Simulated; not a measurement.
**LiBe (Pm-3m): following an unstable mode**

Which phase does LiBe (Pm-3m) fall into along its unstable mode, and how much energy does it gain?

Main program and level: unnamed code; DFT PBEsol, scalar-relativistic, plane waves, PAW; PAW set soft_1.

This is a report of a sequence of runs, with most program output left out.

## (1) Starting point

The structure is cubic, space group Pm-3m (No. 221). Conventional cell: a = 2.802 Å, b = 2.802 Å, c = 2.802 Å, α = 90.00°, β = 90.00°, γ = 90.00°. Li has 8 Be at 2.43 Å nearest. Nearest to Be lie 8 Li at 2.43 Å. Farther neighbours are not listed.

Structure file:

```cif
data_structure
_symmetry_space_group_name_H-M 'P 1'
_symmetry_Int_Tables_number 1
_cell_length_a 2.8020
_cell_length_b 2.8020
_cell_length_c 2.8020
_cell_angle_alpha 90.000
_cell_angle_beta 90.000
_cell_angle_gamma 90.000
_cell_volume 22.00
loop_
_atom_site_label
_atom_site_type_symbol
_atom_site_fract_x
_atom_site_fract_y
_atom_site_fract_z
_atom_site_occupancy
Li1 Li 0.00000 0.00000 0.00000 1
Be2 Be 0.50000 0.50000 0.50000 1
```

## (2) Phonons on a q mesh

The cell comes from relaxations at this level that are not shown. Stability and thermal properties need the whole zone. Linear response on a 4×4×4 q mesh gives force constants as far as a supercell of that size would.

File input.yaml:

```yaml
crystal:
  lattice:
    - [2.8019923598, 0.0, 0.0]
    - [0.0, 2.8019923598, 0.0]
    - [0.0, 0.0, 2.8019923598]
  atoms:
    - { symbol: Li, position: [0.0, 0.0, 0.0] }
    - { symbol: Be, position: [0.5, 0.5, 0.5] }
kpoints:
  mp_grid: { grid: [16, 16, 16] }
hamiltonian:
  xc: pbesol
  pseudopotentials: { kind: paw, paw: { folder: soft_1 }, xc_functional: pbe }
scf:
  occupations: { method: methfessel_paxton, width: 0.2 }
output:
  eigenvalues: true
phonons:
  method: dfpt
  qmesh: [4, 4, 4]
  temperatures: { t_max: 1000, t_step: 50 }
  qpath:
    path:
      - [[0.0, 0.0, 0.0], [0.0, 0.5, 0.0], [0.5, 0.5, 0.0], [0.0, 0.0, 0.0], [0.5, 0.5, 0.5], [0.0, 0.5, 0.0]]
      - [[0.5, 0.5, 0.5], [0.5, 0.5, 0.0]]
    npoints: 10
```

Command:

```bash
dft run input.yaml --threads 4 --pin off --max-ram 10240MiB --backend cpu --events-out ev --progress --plain --runs-dir out
```

It took 77 s on 4 threads of Arm Neoverse V1, shared host; peak memory 1 GiB.

This step gave:

```
volume per atom                                         : 11.00 Å³
gap on the k-mesh                                       : 0 eV
sum-rule residual before enforcement                    : 7.00e-6 eV/Å²
lowest frequency on the path                            : -91.56 cm⁻¹
point group                                             : m-3m
highest frequency on the path or at a solved wavevector : 560.3 cm⁻¹
highest optical mode at the zone centre (no LO-TO term) : 560.3 cm⁻¹
lowest optical zone-centre mode                         : 560.3 cm⁻¹
lowest mode on the q mesh (acoustic modes at Γ apart)   : -91.56 cm⁻¹
```

Frequencies (cm⁻¹) solved at each irreducible wavevector; negative means imaginary. Frequencies by wavevector, by row:

```tsv
q in reciprocal lattice units	star	mode 1	mode 2	mode 3	mode 4	mode 5	mode 6
0 0 0	1	0	0	0	560.3	560.3	560.3
0 0 0.25	6	174.5	229.2	229.2	489.4	524	524
0 0 -0.5	3	159.3	394.6	394.6	431.7	431.7	447.1
0 0.25 0.25	12	-19.4	276.9	299.6	438.3	490.9	530.3
0 0.25 -0.5	12	-2.7	171.9	406.9	412	493.7	519.4
0 -0.5 -0.5	3	-91.6	-91.6	408.7	432.8	544	544
0.25 0.25 0.25	8	210.2	210.2	257.2	449.8	508.2	508.2
0.25 0.25 -0.5	12	124	227	301	464	478.7	529
0.25 -0.5 -0.5	6	179.4	179.4	320.8	448.1	527.2	527.2
-0.5 -0.5 -0.5	1	285.8	285.8	285.8	503.3	503.3	503.3
```

Interpolated from a 4×4×4 q mesh. Phonon branches along the path, in cm⁻¹:

```tsv
point	branch 1	branch 2	branch 3	branch 4	branch 5	branch 6
Γ	0	0	0	560	560	560
halfway	174	229	229	489	524	524
X	159	395	395	432	432	447
halfway	-3	172	407	412	494	519
M	-92	-92	409	433	544	544
halfway	-19	277	300	438	491	530
Γ	0	0	0	560	560	560
halfway	210	210	257	450	508	508
R	286	286	286	503	503	503
halfway	124	227	301	464	479	529
X	159	395	395	432	432	447
jump to R	286	286	286	503	503	503
halfway	179	179	321	448	527	527
M	-92	-92	409	433	544	544
```

Symmetry leaves 10 wavevectors to solve. The lowest mode among them, the acoustic zeros apart, lies at q = (0, -0.5, -0.5) and is imaginary, 91.6i cm⁻¹, so the energy falls along it.

## (3) The mode frozen in, largest atomic shift 0 Å

The mode followed lies at q = (0, -0.5, -0.5) with frequency 91.6i cm⁻¹ and is 2-fold degenerate, the softest among the wavevectors solved. At small amplitude the distorted cell has space group no. 65 by a symmetry search on the positions. The undistorted cell that holds it gives the zero of energy on the same k mesh.

System of this step: LiBe. The structure is cubic, space group Pm-3m (No. 221). The conventional cell has a = 2.802 Å, b = 2.802 Å, c = 2.802 Å, α = 90.00°, β = 90.00°, γ = 90.00°. Nearest to Li lie 8 Be at 2.43 Å. Be has 8 Li at 2.43 Å nearest. Farther neighbours are not listed.

input.yaml, the sections that differ from step 2:

```yaml
crystal:
  lattice:
    - [-2.8019923598, 0.0, 0.0]
    - [0.0, -2.8019923598, -2.8019923598]
    - [0.0, -2.8019923598, 2.8019923598]
  atoms:
    - { symbol: Li, position: [0.0, 0.5, 0.5] }
    - { symbol: Li, position: [0.0, 1.0, 1.0] }
    - { symbol: Be, position: [0.5, 0.0, 0.5] }
    - { symbol: Be, position: [0.5, 0.5, 0.0] }
kpoints:
  mp_grid: { grid: [16, 10, 10] }
output:
  forces: true
  stress: true
  eigenvalues: true
# hamiltonian, scf: as in step 2
# phonons: removed
```

Elapsed: 1.7 s, on 4 threads; peak memory 0.36 GiB.

This step gave:

```yaml
pressure: 0.07663 GPa
energy_from_the_undistorted_cell: 0 meV/atom
```

The run ends at a pressure of 0.08 GPa.

## (4) The mode frozen in, largest atomic shift 0.14 Å

The atoms are moved along the unstable eigenvector, the largest shift by 0.14 Å, with the cell fixed.

input.yaml, the sections that differ from step 3:

```yaml
crystal:
  lattice:
    - [-2.8019923598, 0.0, 0.0]
    - [0.0, -2.8019923598, -2.8019923598]
    - [0.0, -2.8019923598, 2.8019923598]
  atoms:
    - { symbol: Li, position: [0.0, 0.4848326813, 0.5151673187] }
    - { symbol: Li, position: [0.0, 1.0151673187, 0.9848326813] }
    - { symbol: Be, position: [0.5, -0.0249822237, 0.4750177763] }
    - { symbol: Be, position: [0.5, 0.5249822237, 0.0249822237] }
output:
  forces: true
  stress: true
  eigenvalues: true
  write_density: true
  write_potential: true
  elf: true
  volumetric_format: npy
# kpoints, hamiltonian, scf: as in step 3
```

It took 2.5 s on 4 threads; peak memory 0.4 GiB.

This step gave:

```
pressure                         : 0.3376 GPa
energy from the undistorted cell : -1.499 meV/atom
```

The energy, extrapolated to zero smearing, is -1.50 meV/atom against the undistorted cell.

The run ends at a pressure of 0.34 GPa, with forces up to 0.014 eV/Å.

## (5) Energy along the mode, all amplitudes (two of the runs are shown above)

An imaginary frequency means negative curvature, so the energy should fall and then rise again as anharmonic terms take over.

Numbers from this step:

```
depth at the lowest point sampled  : 1.499 meV/atom
largest atomic shift at that point : 0.14 Å
```

Energy from the parent against largest atomic shift:

```tsv
largest atomic shift (Å)	energy from the parent (meV/atom)
0.000	0
0.040	-0.187
0.080	-0.685
0.140	-1.50
0.220	-0.147
0.320	14.7
```

Displacement at unit largest shift by atom:

```tsv
atom	x (Å)	y (Å)	z (Å)	size
Li1	0.00	0.00	0.61	0.61
Li2	0.00	0.00	-0.61	0.61
Be3	0.00	1.00	0.00	1.00
Be4	0.00	-1.00	0.00	1.00
```

The lowest of the steps tried is at 0.14 Å, 1.50 meV/atom below the parent; the bottom of the well need not coincide with a step.

## (6) Relaxing from the distorted cell

Starting from the lowest point found, all atoms and the cell are let go, so that strain and other modes of the same symmetry can join in.

input.yaml, as its differences from that of step 4:

```diff
@@ -21,5 +21,6 @@
   eigenvalues: true
-  write_density: true
-  write_potential: true
-  elf: true
-  volumetric_format: npy
+relax:
+  adjacent_minimum: "off"
+  f_tol: 0.002
+  max_steps: 120
+  cell: { stress_tol: 0.03 }
```

Elapsed: 21 s, on 4 threads; peak memory 0.43 GiB.

The steps of the relaxation:

```tsv
step	energy less that of the first step (eV)	largest force component (eV/Å)	pressure (GPa)	volume (Å³)
1	0.0000	0.0137	0.34	44.00
2	-0.0041	0.0248	0.11	44.21
3	-0.0154	0.0836	-0.01	44.43
4	-0.0317	0.1221	0.15	44.53
5	-0.0280	0.1559	0.33	44.26
6	-0.0335	0.0416	-0.03	44.49
7	-0.0342	0.0068	0.04	44.51
8	-0.0345	0.0055	0.01	44.54
9	-0.0345	0.0000	0.00	44.55
10*	-0.0348	0.0000	0.01	44.55
```

Relaxation steps marked * repeat the geometry before them on a plane-wave basis chosen anew for their cell, so energy and pressure can jump there. Relaxation step 5 was tried and not accepted.

The run keeps the 8 symmetry operations that it works with, so distortions that break them were not tested.

```tsv
conventional cell, symmetrised	before	after	change
a (Å)	5.604	5.683	+1.4 %
b (Å)	5.604	6.085	+8.6 %
c (Å)	2.802	2.576	-8.1 %
volume (Å³/atom)	11.00	11.14	+1.2 %
```

The atoms that moved most (Å, as changes of fractional coordinates times the final cell):

```tsv
atom	dx	dy	dz	length
Be4	0.000	-0.161	0.000	0.161
Be3	0.000	0.161	0.000	0.161
Li2	0.000	0.000	-0.124	0.124
Li1	0.000	0.000	0.124	0.124
```

The relaxed structure:

```xyz
4
Lattice="-2.5761 0.0000 0.0000 0.0000 -3.0427 -2.8417 0.0000 -3.0427 2.8417" Properties=species:S:1:pos:R:3 pbc="T T T"
Li    0.0000   -3.0427    0.2105
Li    0.0000   -6.0853   -0.2105
Be   -1.2880   -1.2086    1.4208
Be   -1.2880   -1.8340   -1.4208
```

Numbers from this step:

```yaml
pressure: 0.006314 GPa
volume_per_atom: 11.14 Å³
```

The distorted start has space group Cmmm; the relaxation ends in Cmmm.

## (7) The new phase in its own primitive cell

The relaxed structure is symmetrised, reduced to its primitive cell and relaxed tightly, as its phonons need.

input.yaml, the sections that differ from step 6:

```yaml
crystal:
  lattice:
    - [2.8416763373, -3.0426500746, 0.0]
    - [2.8416763373, 3.0426500746, 0.0]
    - [0.0, 0.0, 2.5760561018]
  atoms:
    - { symbol: Li, position: [0.2129634221, 0.2129634221, 0.0] }
    - { symbol: Li, position: [0.7870365779, 0.7870365779, 0.0] }
    - { symbol: Be, position: [0.3013843724, 0.6986156276, 0.5] }
    - { symbol: Be, position: [0.6986156276, 0.3013843724, 0.5] }
kpoints:
  mp_grid: { grid: [10, 10, 16] }
relax:
  adjacent_minimum: "off"
  f_tol: 0.001
  max_steps: 60
  cell: { stress_tol: 0.01 }
# hamiltonian, scf, output: as in step 6
```

Elapsed: 6.5 s, on 4 threads; peak memory 0.43 GiB.

Little changed from the start: no atom moved by 0.005 Å and no cell edge by 0.1 %.

This step gave:

```yaml
pressure: 0.001509 GPa
```

The largest force component left is 0.48 meV/Å and the pressure is 0.002 GPa, within the tolerances set. The cell now holds 11.14 Å³/atom.

## (8) Modes of the new phase, k-mesh 10×10×16

A relaxed structure may still be a saddle point, so its zone-centre modes are computed. No field response is asked, since the mesh shows no gap.

input.yaml, the sections that differ from step 7:

```yaml
crystal:
  lattice:
    - [2.8418306001, -3.0431904134, 0.0]
    - [2.8418306001, 3.0431904134, 0.0]
    - [0.0, 0.0, 2.5757340279]
  atoms:
    - { symbol: Li, position: [0.2129574256, 0.2129574256, 0.0] }
    - { symbol: Li, position: [0.7870425744, 0.7870425744, 0.0] }
    - { symbol: Be, position: [0.3014033388, 0.6985966612, 0.5] }
    - { symbol: Be, position: [0.6985966612, 0.3014033388, 0.5] }
output:
  eigenvalues: true
phonons:
  method: dfpt
# kpoints, hamiltonian, scf: as in step 7
# relax: removed
```

It took 27 s on 4 threads; peak memory 0.95 GiB.

Numbers from this step:

```
sum-rule residual before enforcement                    : 1.24e-5 eV/Å²
point group                                             : mmm
highest optical mode at the zone centre (no LO-TO term) : 571.5 cm⁻¹
lowest optical zone-centre mode                         : -168.0 cm⁻¹
```

Patterns of degenerate modes are one choice out of their space. The modes at Γ (shares of kinetic energy by element, %) (negative means imaginary):

```tsv
mode	frequency (cm⁻¹)	symmetry	Li %	Be %
1	-168.0	B1g	32	68
2	0.0	acoustic	44	56
3	0.0	acoustic	44	56
4	0.0	acoustic	44	56
5	258.3	Ag	29	71
6	324.2	B3g	0	100
7	330.0	B2g	100	0
8	483.8	B1g	68	32
9	489.7	B1u	56	44
10	523.8	B2u	56	44
11	526.8	B3u	56	44
12	571.5	Ag	71	29
```

Displacements in mode 1 (-168.0 cm⁻¹), the largest set to 1:
```
Li1  0.00  0.78  0.00
Li2  0.00 -0.78  0.00
Be3  1.00  0.00  0.00
Be4 -1.00  0.00  0.00
```

Displacements in mode 7 (330.0 cm⁻¹), the largest set to 1:
```
Li1  0.00  0.00  1.00
Li2  0.00  0.00 -1.00
Be3  0.00  0.00  0.00
Be4  0.00  0.00  0.00
```

Before it was imposed, the acoustic sum rule was missed by 1.2e-5 eV/Å². Small misses are needed for a sound result but don't prove that mesh and cutoff are converged. The lowest optical mode is imaginary, 168.0i cm⁻¹, so the energy falls along it.

## (9) What came out

| Quantity | Value |
| --- | --- |
| unstable mode of the parent | q = (0, -0.5, -0.5), 92i cm⁻¹ |
| depth at the lowest point sampled | 1.50 meV/atom |
| largest atomic shift at that point | 0.14 Å |
| space group reached (within 0.01 Å) | Cmmm |
| energy gained over the parent (first relaxation, on the mesh of the frozen mode) | 10.3 meV/atom |
| volume per atom, phase reached | 11.1 Å³ |
| lowest optical zone-centre mode, phase reached | -168 cm⁻¹ |
| highest optical mode at the zone centre (no LO-TO term), phase reached | 572 cm⁻¹ |

Along this mode the structure falls into Cmmm, 10.3 meV/atom below the parent. At the parent's cell the well is 1.499 meV/atom deep on the steps tried, with its lowest point at a shift of 0.14 Å. Relaxing atoms and cell changes the gain by +8.83 meV/atom against the lowest step (energies at zero smearing). Most of the total comes from this relaxation. The new phase still has an imaginary mode at the zone centre of its cell, so it is a saddle point on the way to a lower structure. Of the 4 patterns followed to their end from this parent, this one ends 95.0 meV/atom above the lowest, Pmma. Each path keeps the symmetry of its pattern, so a lower phase may lie along a pattern not tried. With no gap, or one that is small against the smearing, the frequencies hang on the k mesh and the smearing, most of all near Kohn anomalies. The phonon runs are without spin polarisation, although the cell has an odd electron count. The PAW files were made for PBE and serve the other functionals too. A phonon run warned that its eigensolver left some bands unconverged in a pass.

[Logs are printed without paths, hosts, clocks, repeated set-up lines and the standing remarks that a program may print on its own settings, such as how far it seeks lower states.]

[Hosts, paths, dates, database ids (printed as entryN), source tags and the programs' standing remarks are cut or masked in the printed files.]
